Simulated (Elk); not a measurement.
# Optical spectrum of MoP, level by level

Settings are changed, step by step, from a base run on MoP.

Main program and level: Elk 11.2.3 (patched build); DFT, LDA, all-electron APW+lo, Dirac cores, scalar-relativistic bands, independent-particle optical response without local fields.

## Step 1: The starting structure

The structure is hexagonal, space group P-6m2 (No. 187). Conventional cell: a = 3.223 Å, b = 3.223 Å, c = 3.191 Å, α = 90.00°, β = 90.00°, γ = 120.00°. Mo has 6 P at 2.45 Å nearest. P has 6 Mo at 2.45 Å nearest. Farther neighbours are not listed.

## Step 2: Ground state

The self-consistent density comes first; it also tells whether there is a gap, which decides the occupations and the need for a Drude term.

This step: DFT, LDA, all-electron APW+lo, Dirac cores, scalar-relativistic bands, ground state (Elk 11.2.3 (patched build)).

File elk.in:

```
tasks
  0
  120

xctype
  3

nempty
  12

lorbcnd
  .true.

rgkmax
  7.0

swidth
  0.0018375

maxscl
  100

epsengy
  1e-05

sppath
  './'

avec
  6.090587299672 0.000000000000 0.000000000000
  -3.045293649836 5.274603325483 0.000000000000
  0.000000000000 0.000000000000 6.030116063681

atoms
  2
  'Mo.in'
  1
  0.000000000000 0.000000000000 0.000000000000   0.000 0.000 0.000
  'P.in'
  1
  0.333333333333 0.666666666667 0.500000000000   0.000 0.000 0.000

ngridk
  12 12 10
```

Launch:

```bash
OMP_NUM_THREADS=4 elk
```

Numbers of over 12 decimals in the logs are rounded to 6 here.

What it wrote:

```text
┌─────────────────────────┐
│ Elk code version 11.2.3 │
└─────────────────────────┘

All units are atomic (Hartree, Bohr, etc.)

┌─────────────────────────────────────────────────┐
│ Ground-state run starting from atomic densities │
└─────────────────────────────────────────────────┘

Lattice vectors :
   6.090587300       0.000000000       0.000000000
  -3.045293650       5.274603325       0.000000000
   0.000000000       0.000000000       6.030116064

Reciprocal lattice vectors :
   1.031622239      0.5956073774      -0.000000000
[...]
interstitial                :    3.383386698
 muffin-tins (core leakage)
  species : 1 (Mo)
   atom 1                    :    40.36962198     ( -0.4399459378E-05)
  species : 2 (P)
   atom 1                    :    13.24699132     (  0.5751812231E-03)
 total in muffin-tins        :    53.61661330
 total calculated charge     :    56.99809199
 total charge                :    57.00000000
 error                       :   0.1908011677E-02

┌──────────────────────────────┐
│ Self-consistent loop stopped │
└──────────────────────────────┘

Warning : core states of species 2 leak from the muffin-tin :   0.5751812231E-03

Wrote STATE.OUT
[key lines of the parts left out:]
total energy                :     -4386.4962443789
```

Elapsed: 35 s, on 4 threads of Arm Neoverse N1, shared host; peak memory 0.09 GiB.

Read-outs, printed or worked out from the files:

| Item | Value |
| --- | --- |
| total energy | -4386 Ha |
| Fermi energy | 11.90 eV |
| DOS at the Fermi level | 0.8902 states/eV/cell |

There are states at the Fermi level within the smearing, so the occupations stay smeared and the carriers get a Drude term.

## Step 3: Independent particles

With the density converged, the vertical transitions are summed over the zone.

This step: DFT, LDA, all-electron APW+lo, Dirac cores, scalar-relativistic bands, independent-particle optical response without local fields (Elk 11.2.3 (patched build)).

elk.in: that of step 2 with these lines changed.

```diff
@@ -1,4 +1,10 @@
 tasks
-  0
-  120
+  121
+
+optcomp
+  1 1
+  3 3
+
+intraband
+  .true.
 
@@ -17,9 +23,7 @@
 swidth
-  0.0018375
+  0.0055124
 
-maxscl
-  100
-
-epsengy
-  1e-05
+wplot
+  400 100 0
+  0.0 0.58799
```

Launch:

```bash
OMP_NUM_THREADS=4 elk
```

What it wrote:

```text
┌─────────────────────────────────┐
│ Elk code version 11.2.3 started │
└─────────────────────────────────┘

┌────────────────────┐
│ Current task : 121 │
└────────────────────┘
Info(checkmt): changed muffin-tin radius of species 1 (Mo) from   2.6000 to   2.4819
Info(checkmt): changed muffin-tin radius of species 2 (P) from   2.2000 to   2.1001

Info(dielectric):
 dielectric tensor written to EPSILON_ij.OUT
 optical conductivity written to SIGMA_ij.OUT
 plasma frequency written to PLASMA_ij.OUT
 for components
  i = 1, j = 1
  i = 3, j = 3

┌──────────────────┐
│ Elk code stopped │
└──────────────────┘
```

Run time: 4.8 s. Hardware: 4 threads; peak memory 0.04 GiB; 19 s of CPU time.

Read-outs, printed or worked out from the files:

| Quantity | Value |
| --- | --- |
| Drude plasma energy, first axis | 5.263 eV |

The Im ε has structure finer than the step of the table below, so its rows give means over 0.5 eV, whole bins alone (the curve runs from 0.32 to 16.0 eV). Peaks (eV: height): E ∥ x 2.60: 19.4, 6.12: 15.8; E ∥ z 1.80: 21.7, 2.92: 18.9, 5.40: 27.0.

Sum at mesh points, not converged in k. Table of Im ε by photon energy; means over each step:

| photon energy (eV) | E ∥ x | E ∥ z |
| --- | --- | --- |
| 1.0 | 17.3 | 8.14 |
| 1.5 | 10.5 | 11.4 |
| 2.0 | 15.8 | 17.9 |
| 2.5 | 17.9 | 14.4 |
| 3.0 | 15.7 | 17.2 |
| 3.5 | 9.63 | 14.6 |
| 4.0 | 8.62 | 12.0 |
| 4.5 | 9.38 | 16.2 |
| 5.0 | 13.8 | 24.3 |
| 5.5 | 13.1 | 23.1 |
| 6.0 | 15.0 | 14.7 |
| 6.5 | 14.4 | 11.6 |
| 7.0 | 11.2 | 8.43 |
| 7.5 | 8.94 | 6.51 |
| 8.0 | 5.42 | 6.75 |
| 8.5 | 4.49 | 6.86 |
| 9.0 | 4.30 | 6.49 |
| 9.5 | 4.87 | 5.16 |
| 10.0 | 5.69 | 4.36 |
| 10.5 | 5.20 | 4.13 |
| 11.0 | 4.45 | 3.23 |
| 11.5 | 4.44 | 3.26 |
| 12.0 | 3.99 | 2.62 |
| 12.5 | 3.35 | 2.24 |
| 13.0 | 2.73 | 2.44 |
| 13.5 | 2.18 | 1.56 |
| 14.0 | 1.72 | 1.28 |
| 14.5 | 1.31 | 0.989 |
| 15.0 | 1.05 | 0.715 |
| 15.5 | 0.868 | 0.756 |

## Step 4: Ground state with PBE

The potential changes, so the ground state is converged anew from the last density.

This step: DFT, PBE, all-electron APW+lo, Dirac cores, scalar-relativistic bands, ground state (Elk 11.2.3 (patched build)).

elk.in: that of step 3 with these lines changed.

```diff
@@ -1,13 +1,7 @@
 tasks
-  121
-
-optcomp
-  1 1
-  3 3
-
-intraband
-  .true.
+  1
+  120
 
 xctype
-  3
+  20
 
@@ -23,7 +17,9 @@
 swidth
-  0.0055124
+  0.0018375
 
-wplot
-  400 100 0
-  0.0 0.58799
+maxscl
+  100
+
+epsengy
+  1e-05
```

Launch:

```bash
OMP_NUM_THREADS=4 elk
```

What it wrote:

```text
 Hartree                     :      1290.6448845353
 Madelung                    :     -5312.0089490456
 xc potential                :     -189.59788947846
 exchange                    :     -144.29219199949
 correlation                 :     -2.824076
 electron entropic           :    -0.26731677820588E-03
 total energy                :     -4390.1514955159

Density of states at Fermi energy :    24.22100648
 (states/Hartree/unit cell)

Estimated indirect band gap :   0.1537928768E-02
 from k-point 146 to k-point 94
[...]
interstitial                :    3.399915896
 muffin-tins (core leakage)
  species : 1 (Mo)
   atom 1                    :    40.35553035     (  0.4732273844E-06)
  species : 2 (P)
   atom 1                    :    13.24455375     (  0.5693546679E-03)
 total in muffin-tins        :    53.60008410
 total calculated charge     :    56.99810945
 total charge                :    57.00000000
 error                       :   0.1890549473E-02

┌──────────────────────────────┐
│ Self-consistent loop stopped │
└──────────────────────────────┘

Warning : core states of species 2 leak from the muffin-tin :   0.5693546679E-03

Wrote STATE.OUT
[key lines of the parts left out:]
total energy                :     -4391.7340690342
```

The job ended after 41 s (4 threads; peak memory 0.1 GiB).

Read-outs, printed or worked out from the files:

| Quantity | Value |
| --- | --- |
| total energy | -4392 Ha |
| Fermi energy | 12.15 eV |
| DOS at the Fermi level | 0.8754 states/eV/cell |

## Step 5: Functional PBE

Another local or semilocal functional on the same cell shows how much of the result is the choice of functional.

This step: DFT, PBE, all-electron APW+lo, Dirac cores, scalar-relativistic bands, independent-particle optical response without local fields (Elk 11.2.3 (patched build)).

elk.in: that of step 4 with these lines changed.

```diff
@@ -1,4 +1,10 @@
 tasks
-  1
-  120
+  121
+
+optcomp
+  1 1
+  3 3
+
+intraband
+  .true.
 
@@ -17,9 +23,7 @@
 swidth
-  0.0018375
+  0.0055124
 
-maxscl
-  100
-
-epsengy
-  1e-05
+wplot
+  400 100 0
+  0.0 0.58799
```

Launch:

```bash
OMP_NUM_THREADS=4 elk
```

What it wrote:

```text
┌─────────────────────────────────┐
│ Elk code version 11.2.3 started │
└─────────────────────────────────┘

Info(readinput): the functional depends on the density's gradient
 muffin-tin radial points multiplied by    2.00000
 (not where nrmtscf is given)

┌────────────────────┐
│ Current task : 121 │
└────────────────────┘
Info(checkmt): changed muffin-tin radius of species 1 (Mo) from   2.6000 to   2.4819
Info(checkmt): changed muffin-tin radius of species 2 (P) from   2.2000 to   2.1001

Info(dielectric):
 dielectric tensor written to EPSILON_ij.OUT
 optical conductivity written to SIGMA_ij.OUT
 plasma frequency written to PLASMA_ij.OUT
 for components
  i = 1, j = 1
  i = 3, j = 3

┌──────────────────┐
│ Elk code stopped │
└──────────────────┘
```

Elapsed: 4.9 s, on 4 threads; peak memory 0.04 GiB.

This step gave:

- Drude plasma energy, first axis: 5.239 eV

The runs together, line E ∥ x. The Im ε, E ∥ x by photon energy; read off at these points:

| photon energy (eV) | base run | functional PBE |
| --- | --- | --- |
| 0.50 | 33.7 | 33.2 |
| 1.00 | 17.3 | 17.0 |
| 1.50 | 9.52 | 9.34 |
| 2.00 | 16.5 | 16.3 |
| 2.50 | 17.7 | 17.2 |
| 2.60 | 19.4 | 19.0 |
| 2.64 | 19.4 | 19.0 |
| 3.00 | 16.4 | 15.9 |
| 3.50 | 9.12 | 9.15 |
| 4.00 | 8.50 | 8.55 |
| 4.50 | 8.85 | 8.76 |
| 5.00 | 14.6 | 14.3 |
| 5.50 | 13.3 | 13.2 |
| 6.00 | 15.3 | 14.9 |
| 6.12 | 15.8 | 15.6 |
| 6.16 | 15.7 | 15.6 |
| 6.50 | 14.7 | 14.7 |
| 7.00 | 10.9 | 10.8 |
| 7.50 | 8.96 | 9.27 |
| 8.00 | 5.38 | 5.44 |
| 8.50 | 4.47 | 4.50 |
| 9.00 | 4.30 | 4.31 |
| 9.50 | 5.12 | 5.14 |
| 10.00 | 6.12 | 6.00 |
| 10.08 | 6.34 | 6.43 |
| 10.50 | 5.12 | 5.18 |
| 11.00 | 4.34 | 4.39 |
| 11.50 | 4.51 | 4.61 |
| 12.00 | 3.82 | 3.93 |
| 12.50 | 3.32 | 3.35 |
| 13.00 | 2.72 | 2.76 |
| 13.50 | 2.18 | 2.25 |
| 14.00 | 1.76 | 1.78 |
| 14.50 | 1.28 | 1.32 |
| 15.00 | 1.07 | 1.09 |
| 15.50 | 0.858 | 0.879 |

The Drude plasma energy along the first axis goes from 5.26 to 5.24 eV, at about the same cost with the bands' step included (this step alone took 4.9 s, against 4.8 s).

## Step 6: Ground state with TB-mBJ

This step: DFT, mBJ, all-electron APW+lo, Dirac cores, scalar-relativistic bands, ground state (Elk 11.2.3 (patched build)).

elk.in: that of step 5 with these lines changed.

```diff
@@ -1,13 +1,10 @@
 tasks
-  121
-
-optcomp
-  1 1
-  3 3
-
-intraband
-  .true.
+  1
+  120
 
 xctype
-  20
+  100 208 12
+
+metagga
+  .true.
 
@@ -23,7 +20,9 @@
 swidth
-  0.0055124
+  0.0018375
 
-wplot
-  400 100 0
-  0.0 0.58799
+maxscl
+  100
+
+epsengy
+  1e-05
```

Launch:

```bash
OMP_NUM_THREADS=4 elk
```

What it wrote:

```text
    :     -195.34875658333
 exchange                    :      0.000000
 correlation                 :      0.000000
 electron entropic           :    -0.26390192229757E-03
 total energy                :     -4240.9043117667

Density of states at Fermi energy :    23.79113246
 (states/Hartree/unit cell)

Estimated indirect band gap :   0.1828280772E-02
 from k-point 146 to k-point 139
Estimated direct band gap   :   0.2753815163E-01
 at k-point 31

Charges :
 core                        :    38.00000000
[...]
muffin-tins (core leakage)
  species : 1 (Mo)
   atom 1                    :    40.39927794     (  0.6983793952E-06)
  species : 2 (P)
   atom 1                    :    13.23661228     (  0.5098658617E-03)
 total in muffin-tins        :    53.63589023
 total calculated charge     :    56.99804882
 total charge                :    57.00000000
 error                       :   0.1951184691E-02

Tran-Blaha '09 constant c :    1.135896156

┌──────────────────────────────┐
│ Self-consistent loop stopped │
└──────────────────────────────┘

Warning : core states of species 2 leak from the muffin-tin :   0.5098658617E-03

Wrote STATE.OUT
[key lines of the parts left out:]
total energy                :     -4244.3953427481
```

Wall time 3.1 min (4 threads); peak memory 0.17 GiB; 11 min of CPU time.

This step gave:

| Item | Value |
| --- | --- |
| Fermi energy | 11.98 eV |
| DOS at the Fermi level | 0.8386 states/eV/cell |

## Step 7: Functional TB-mBJ

TB-mBJ opens gaps towards measured values at semilocal cost, and tends to narrow the bands.

This step: DFT, mBJ, all-electron APW+lo, Dirac cores, scalar-relativistic bands, independent-particle optical response without local fields (Elk 11.2.3 (patched build)).

elk.in: that of step 6 with these lines changed.

```diff
@@ -1,4 +1,10 @@
 tasks
-  1
-  120
+  121
+
+optcomp
+  1 1
+  3 3
+
+intraband
+  .true.
 
@@ -20,9 +26,7 @@
 swidth
-  0.0018375
+  0.0055124
 
-maxscl
-  100
-
-epsengy
-  1e-05
+wplot
+  400 100 0
+  0.0 0.58799
```

Launch:

```bash
OMP_NUM_THREADS=4 elk
```

What it wrote:

```text
┌─────────────────────────────────┐
│ Elk code version 11.2.3 started │
└─────────────────────────────────┘

Info(readinput): parameters set by metagga option
 lmaxi : 2
 gmaxvr :    16.00000000
 nrmtscf :    3.000000000
 msmgmt : 4
 epspot :    1000000.000
 epsengy :   0.1000000000E-05
 rminall :   0.1000000000E-04

┌────────────────────┐
│ Current task : 121 │
└────────────────────┘
Info(checkmt): changed muffin-tin radius of species 1 (Mo) from   2.6000 to   2.4819
Info(checkmt): changed muffin-tin radius of species 2 (P) from   2.2000 to   2.1001

Info(dielectric):
 dielectric tensor written to EPSILON_ij.OUT
 optical conductivity written to SIGMA_ij.OUT
 plasma frequency written to PLASMA_ij.OUT
 for components
  i = 1, j = 1
  i = 3, j = 3

┌──────────────────┐
│ Elk code stopped │
└──────────────────┘
```

It took 5 s on 4 threads; peak memory 0.04 GiB; 20 s of CPU time.

This step gave:

```
Drude plasma energy, first axis : 5.087 eV
```

TB-mBJ gaps from this build of Elk lie 0.1 to 0.25 eV off published all-electron values in test cases.

The Im ε, E ∥ x has structure finer than the step of the table below, so its rows give means over 0.5 eV, whole bins alone (the curve runs from 0.32 to 16.0 eV). Peaks (eV: height): base run 2.60: 19.4, 6.12: 15.8; functional TB-mBJ 0.92: 18.2, 2.16: 20.8, 6.40: 15.7.

The runs together, line E ∥ x. The Im ε, E ∥ x by photon energy; means over each step:

| photon energy (eV) | base run | functional TB-mBJ |
| --- | --- | --- |
| 1.0 | 17.3 | 15.6 |
| 1.5 | 10.5 | 10.2 |
| 2.0 | 15.8 | 16.8 |
| 2.5 | 17.9 | 17.9 |
| 3.0 | 15.7 | 14.3 |
| 3.5 | 9.63 | 9.49 |
| 4.0 | 8.62 | 8.20 |
| 4.5 | 9.38 | 9.87 |
| 5.0 | 13.8 | 13.1 |
| 5.5 | 13.1 | 12.9 |
| 6.0 | 15.0 | 15.0 |
| 6.5 | 14.4 | 14.7 |
| 7.0 | 11.2 | 11.2 |
| 7.5 | 8.94 | 8.97 |
| 8.0 | 5.42 | 5.42 |
| 8.5 | 4.49 | 4.49 |
| 9.0 | 4.30 | 4.07 |
| 9.5 | 4.87 | 4.13 |
| 10.0 | 5.69 | 4.85 |
| 10.5 | 5.20 | 5.61 |
| 11.0 | 4.45 | 4.80 |
| 11.5 | 4.44 | 4.23 |
| 12.0 | 3.99 | 4.23 |
| 12.5 | 3.35 | 3.36 |
| 13.0 | 2.73 | 2.95 |
| 13.5 | 2.18 | 2.33 |
| 14.0 | 1.72 | 1.87 |
| 14.5 | 1.31 | 1.43 |
| 15.0 | 1.05 | 1.15 |
| 15.5 | 0.868 | 0.916 |

The Drude plasma energy along the first axis goes from 5.26 to 5.09 eV, at 4.8 times the base run's time with the bands' step included (this step alone took 5 s, against 4.8 s).

(Part 1 of 2 ends here.)

[Machine, clock and banner lines and Python warnings are left out of the logs.]

[Logs are printed without paths, hosts, clocks, repeated set-up lines and the standing remarks that a program may print on its own settings, such as how far it seeks lower states.]

[Hosts, paths, dates, database ids (printed as entryN), source tags and the programs' standing remarks are cut or masked in the printed files.]
